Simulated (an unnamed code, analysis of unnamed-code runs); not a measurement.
## LaNbO4 (C2/c): the host for defect calculations

Aim: the runs on the perfect crystal LaNbO4 (C2/c) that a defect calculation needs first.

Program: the unnamed code. Level of theory: plane-wave PAW DFT, LDA; single point of the host's primitive cell on a dense mesh, in the first sound run; inputs show where later runs differ. Results are calculated unless marked as measured.

## 1. Set-up

It takes space group C2/c (No. 15, monoclinic). The conventional cell has a = 7.158 Å, b = 11.267 Å, c = 5.101 Å, α = 90.00°, β = 129.75°, γ = 90.00°. Nearest to La lie 8 O at 2.40 to 2.54 Å. Nearest to Nb lie 6 O at 1.85 to 2.34 Å. O has 2 Nb at 1.93 to 2.34 Å and 2 La at 2.45 to 2.54 Å nearest. Nearest to O lie 1 Nb at 1.85 Å and 2 La at 2.40 to 2.46 Å. Farther neighbours and most contacts between anions are not listed.

## 2. Primitive cell on a dense mesh

A dense mesh gives the host's converged energy, against which the supercell's sampling is tested.

File dense/input.yaml:

```yaml
crystal:
  lattice:
    - [3.5788235205, -5.6333765809, 0.0346514704]
    - [3.5788235205, 5.6333765809, 0.0346514704]
    - [-3.2996859338, 0.0, 3.8901159243]
  atoms:
    - { symbol: La, position: [0.6314515945, 0.3685484055, 0.75] }
    - { symbol: La, position: [0.3685484055, 0.6314515945, 0.25] }
    - { symbol: Nb, position: [0.0981265334, 0.9018734666, 0.75] }
    - { symbol: Nb, position: [0.9018734666, 0.0981265334, 0.25] }
    - { symbol: O, position: [0.7984677416, 0.7375102928, 0.3019856991] }
    - { symbol: O, position: [0.2624897072, 0.2015322584, 0.1980143009] }
    - { symbol: O, position: [0.2015322584, 0.2624897072, 0.6980143009] }
    - { symbol: O, position: [0.7375102928, 0.7984677416, 0.8019856991] }
    - { symbol: O, position: [0.0562581468, 0.6451411197, 0.8380141581] }
    - { symbol: O, position: [0.3548588803, 0.9437418532, 0.6619858419] }
    - { symbol: O, position: [0.9437418532, 0.3548588803, 0.1619858419] }
    - { symbol: O, position: [0.6451411197, 0.0562581468, 0.3380141581] }
basis:
  ecutwfc: 420
  xc_grid: 2
hamiltonian:
  xc: lda
kpoints:
  mp_grid: { grid: [6, 6, 7] }
scf:
  occupations: { method: fermi_dirac, width: 0.01 }
  max_iter: 80
```

The run is started by

```bash
$ dft run input.yaml --threads 4 --pin off --max-ram 15073MiB --backend cpu --events-out ev --progress --plain --runs-dir out
```

Numbers of over 12 decimals in the logs are rounded to 6 here.

Log:

```text
Engine: dft, aarch64-unknown-linux-gnu
Pseudopotentials: kind: paw
Pseudopotential: La, paw, valence charge 11, recommended cutoff 420 eV (normal), La.paw
Pseudopotential: Nb, paw, valence charge 13, recommended cutoff 420 eV (normal), Nb.paw
Pseudopotential: O, paw, valence charge 6, recommended cutoff 420 eV (normal), O.paw
Functional definition: SPW92
  exchange = slater_x
  correlation = pw_c
Crystal: 12 atoms, lattice volume = 158.144 Å³
Basis set: ecut = 420 eV, 3079 PW (Γ), exchange–correlation on 90×90×72 points (8 copies of the dense FFT grid, shifted against one another)
Bands: 60, of which v1, the nominal top of the filled ones, is band 48 counted from 1 (47 counted from 0)
Symmetry: 4 space group operations
Space group: C2/c (ITA 15), of the structure as read, at distance tolerance 5.4e-5 Å
k-points: 76 of 252
Non-local potential: La, projectors of the file, l = 0: 3, l = 1: 2, l = 2: 2, l = 3: 3
Non-local potential: Nb, projectors of the file, l = 0: 3, l = 1: 2, l = 2: 2, l = 3: 1
Non-local potential: O, projectors of the file, l = 0: 2, l = 1: 2, l = 2: 1
PAW form: soft (Blöchl's): semilocal exchange-correlation on the pseudo side does not see the compensation charge
PAW frozen core: La, regenerated for the run's functional, and the local potential with it (the file was generated under x = pbe(κ = 0.804, μ = 0.219515), c = pbe(β = 0.066725))
PAW frozen core: Nb, regenerated for the run's functional, and the local potential with it (the file was generated under x = pbe(κ = 0.804, μ = 0.219515), c = pbe(β = 0.066725))
PAW frozen core: O, regenerated for the run's functional, and the local potential with it (the file was generated under x = pbe(κ = 0.804, μ = 0.219515), c = pbe(β = 0.066725))
PAW one-centre angular grid: La, 590 points (default); XC on 64 Gauss nodes
PAW one-centre angular grid: Nb, 590 points (default); XC on 64 Gauss nodes
PAW one-centre angular grid: O, 110 points (default); XC on 64 Gauss nodes
Initial density: superposition of atomic densities (neutral atoms: chi_scale 0, normalization atom), corrected by the library's trained network
Initial wavefunctions: pseudopotential atomic-orbital guess
Functional: x = slater, c = lda
SCF iter   1: F=—  HF=-25498.114180 eV  |F-HF|=—  |Δ(HF+E_count)|=         —  Δρ=1.76e-2  dr2=4.52e-1  ethr=1.77e-3  ⟨swp⟩=6.8  Hψ=18707  notcnv=0  defer=10
preconditioner: auto → Resta (q_TF=auto, 2.511 Å⁻¹)  ε∞=6.0  [insulator: Δε(μ)=3.322 eV  Ē_g=11.552 eV  σ=0.010 eV  W_gap=1.00  n_scr=36 (ndim 8)  ℏωp=25.7 eV  f_vac=0.027  D(μ)=0.00/eV (n_scr^D=0)  ε∞_Penn≈6.0]
SCF iter   2: F=—  HF=-25498.021248 eV  |F-HF|=—  |Δ(HF+E_count)|=   9.29e-2  Δρ=6.35e-3  dr2=4.35e-2  ethr=4.71e-4  ⟨swp⟩=2.6  Hψ=8515  notcnv=0  defer=579
SCF iter   3: F=—  HF=-25498.012808 eV  |F-HF|=—  |Δ(HF+E_count)|=   8.44e-3  Δρ=2.53e-3  dr2=6.34e-3  ethr=4.53e-5  ⟨swp⟩=2.6  Hψ=6930  notcnv=0  defer=199
automatic band count: iteration 3 solves 55 bands in place of 60: the levels show a gap, and the empty bands left out lie too high to hold charge; the band table lists the bands solved (type scf.n_extra_bands for more)
SCF iter   4: F=—  HF=-25498.011473 eV  |F-HF|=—  |Δ(HF+E_count)|=   1.34e-3  Δρ=8.20e-4  dr2=1.04e-3  ethr=6.61e-6  ⟨swp⟩=3.1  Hψ=7140  notcnv=0  defer=199
SCF iter   5: F=—  HF=-25498.011301 eV  |F-HF|=—  |Δ(HF+E_count)|=   1.72e-4  Δρ=2.84e-4  dr2=1.32e-4  ethr=1.08e-6  ⟨swp⟩=2.0  Hψ=6536  notcnv=0  defer=199
SCF iter   6: F=—  HF=-25498.011235 eV  |F-HF|=—  |Δ(HF+E_count)|=   6.56e-5  Δρ=7.99e-5  dr2=1.22e-5  ethr=1.38e-7  ⟨swp⟩=2.0  Hψ=7206  notcnv=0  defer=199
SCF iter   7: F=—  HF=-25498.011238 eV  |F-HF|=—  |Δ(HF+E_count)|=   2.43e-6  Δρ=1.41e-5  dr2=4.27e-7  ethr=1.27e-8  ⟨swp⟩=2.4  Hψ=6770  notcnv=0  defer=199
SCF iter   8: F=-25498.011238 eV  HF=-25498.011238 eV  |F-HF|=5.58e-9  |Δ(HF+E_count)|=   1.48e-7  Δρ=2.92e-6  dr2=1.92e-8  ethr=1.65e-10  ⟨swp⟩=3.0  Hψ=8589  notcnv=0
SCF 1 converged in 8 iterations: F = -25498.011238 eV  dr2 = 1.92e-8
  greatest PAW one-centre occupation: 0.998 electrons in one spin orbital (limit 2), on the Nb atom at site 3 (counted from 0), in its partial waves of l = 0
SCF converged after 8 iterations
Free energy (F): -25498.011238 eV
Harris-Foulkes:  -25498.011238 eV  (|F-HF|=5.58e-9)
Internal energy: -25498.011238 eV  (E = F + TS)
E sigma→0 (E₀):  -25498.011238 eV
Fermi energy:    11.151407 eV
--- Per-component energies (eV) ---
  E_band       = -312.641904
  E_kinetic    = 2576.615139
  E_local      = -5340.342081  (includes V_loc(G=0)·N_el)
  E_nonlocal   = 839.463633
  E_hartree    = 1866.388601
  E_xc         = -1210.038431
  E_vxc        = -1471.610523  (∫ρ·V_xc dr)
  E_paw        = -17594.080867  (= ΣΔE_a)
  E_vpaw       = -649.568260  (= ΣTr[D̂ρ^β])
  E_aug_tail   = 0.020102  (compensation charges beyond the density's cutoff)
  E_ewald      = -6638.309529
  E_core_change = 2.272193  (= ΣΔE_core)
  E_smearing   = -0.000000  (= −TS)
  E_closure    = -0.000000  (closes the sum)
  Σ components = -25498.011238   (vs F -25498.011238, Δ=0.00e0)
```

Run time: 12 s. Hardware: 4 threads of Arm Neoverse V1, shared host; peak memory 0.88 GiB; 42 s of CPU time.

Reading the cycles: dr2 is the Hartree energy of the density residual (eV), the measure of convergence; HF is the Harris–Foulkes estimate of the energy, which meets the free energy F at convergence.

## 3. Self-consistent run

This step: plane-wave PAW DFT, LDA; single point of the defect-free supercell, a test of its k-points (unnamed code).

System of this step: LaNbO4 (C2/c). The cell holds 144 atoms: 24 La, 24 Nb and 96 O. Its edges and angles: a = 13.348 Å, b = 13.348 Å, c = 15.303 Å, α = 110.1°, β = 110.1°, γ = 115.1°.

File pristine.sampling/input.yaml:

```yaml
crystal:
  lattice:
    - [7.157647041, -11.2667531618, 0.0693029407]
    - [7.157647041, 11.2667531618, 0.0693029407]
    - [-9.8990578015, 0.0, 11.6703477729]
  atoms:
    - { symbol: La, position: [0.3157257972, 0.1842742028, 0.25] }
    - { symbol: La, position: [0.1842742028, 0.3157257972, 0.0833333333] }
    - { symbol: Nb, position: [0.0490632667, 0.4509367333, 0.25] }
    - { symbol: Nb, position: [0.4509367333, 0.0490632667, 0.0833333333] }
    - { symbol: O, position: [0.3992338708, 0.3687551464, 0.1006618997] }
    - { symbol: O, position: [0.1312448536, 0.1007661292, 0.066004767] }
    - { symbol: O, position: [0.1007661292, 0.1312448536, 0.2326714336] }
    - { symbol: O, position: [0.3687551464, 0.3992338708, 0.2673285664] }
    - { symbol: O, position: [0.0281290734, 0.3225705598, 0.2793380527] }
    - { symbol: O, position: [0.1774294402, 0.4718709266, 0.2206619473] }
    - { symbol: O, position: [0.4718709266, 0.1774294402, 0.0539952806] }
    - { symbol: O, position: [0.3225705598, 0.0281290734, 0.112671386] }
    - { symbol: La, position: [0.3157257972, 0.1842742028, 0.5833333333] }
    - { symbol: La, position: [0.1842742028, 0.3157257972, 0.4166666667] }
    - { symbol: Nb, position: [0.0490632667, 0.4509367333, 0.5833333333] }
    - { symbol: Nb, position: [0.4509367333, 0.0490632667, 0.4166666667] }
    - { symbol: O, position: [0.3992338708, 0.3687551464, 0.433995233] }
    - { symbol: O, position: [0.1312448536, 0.1007661292, 0.3993381003] }
    - { symbol: O, position: [0.1007661292, 0.1312448536, 0.566004767] }
    - { symbol: O, position: [0.3687551464, 0.3992338708, 0.6006618997] }
    - { symbol: O, position: [0.0281290734, 0.3225705598, 0.612671386] }
    - { symbol: O, position: [0.1774294402, 0.4718709266, 0.5539952806] }
    - { symbol: O, position: [0.4718709266, 0.1774294402, 0.387328614] }
    - { symbol: O, position: [0.3225705598, 0.0281290734, 0.4460047194] }
    - { symbol: La, position: [0.3157257972, 0.1842742028, 0.9166666667] }
    - { symbol: La, position: [0.1842742028, 0.3157257972, 0.75] }
    - { symbol: Nb, position: [0.0490632667, 0.4509367333, 0.9166666667] }
    - { symbol: Nb, position: [0.4509367333, 0.0490632667, 0.75] }
    - { symbol: O, position: [0.3992338708, 0.3687551464, 0.7673285664] }
    - { symbol: O, position: [0.1312448536, 0.1007661292, 0.7326714336] }
[... 108 atom lines left out ...]
    - { symbol: O, position: [0.6007661292, 0.6312448536, 0.8993381003] }
    - { symbol: O, position: [0.8687551464, 0.8992338708, 0.933995233] }
    - { symbol: O, position: [0.5281290734, 0.8225705598, 0.9460047194] }
    - { symbol: O, position: [0.6774294402, 0.9718709266, 0.887328614] }
    - { symbol: O, position: [0.9718709266, 0.6774294402, 0.7206619473] }
    - { symbol: O, position: [0.8225705598, 0.5281290734, 0.7793380527] }
basis:
  ecutwfc: 420
  xc_grid: 2
hamiltonian:
  xc: lda
kpoints:
  mp_grid: { grid: [1, 1, 1] }
scf:
  occupations: { method: fermi_dirac, width: 0.01 }
  max_iter: 80
```

Log:

```text
[...]
Crystal: 144 atoms, lattice volume = 1897.733 Å³
Basis set: ecut = 420 eV, 37073 PW (Γ), exchange–correlation on 180×180×216 points (8 copies of the dense FFT grid, shifted against one another)
Bands: 720, of which v1, the nominal top of the filled ones, is band 576 counted from 1 (575 counted from 0)
Symmetry: 48 space group operations
[...]
k-points: 1
[...]
SCF iter   1: F=—  HF=-305977.271352 eV  |F-HF|=—  |Δ(HF+E_count)|=         —  Δρ=1.75e-2  dr2=5.36e0  ethr=1.77e-3  ⟨swp⟩=6.0  Hψ=2867  notcnv=0  defer=53
[...]
SCF iter   8: F=-305976.043951 eV  HF=-305976.043951 eV  |F-HF|=3.42e-8  |Δ(HF+E_count)|=   1.87e-6  Δρ=3.08e-6  dr2=2.39e-7  ethr=8.68e-11  ⟨swp⟩=3.0  Hψ=1767  notcnv=0
SCF 1 converged in 8 iterations: F = -305976.043951 eV  dr2 = 2.39e-7
[...]
SCF converged after 8 iterations
Free energy (F): -305976.043951 eV
[...]
Internal energy: -305976.043951 eV  (E = F + TS)
E sigma→0 (E₀):  -305976.043951 eV
Fermi energy:    11.150271 eV
[...]
```

Elapsed: 46 s, on 4 threads; peak memory 3.4 GiB; 2.9 min of CPU time.

This step gave:

```yaml
energy_over_dense_mesh: 6.31e-4 eV/atom
```

(Continued in part 2 of 3.)

[Logs are printed without paths, hosts, clocks, repeated set-up lines and the standing remarks that a program may print on its own settings, such as how far it seeks lower states.]

[Hosts, paths, dates, database ids (printed as entryN), source tags and the programs' standing remarks are cut or masked in the printed files.]

[Runs of the host that timed out are not shown.]

[For some hosts the program warned that the k-mesh of the response run may be too coarse for force constants and the static dielectric constant; such warnings are not always shown.]
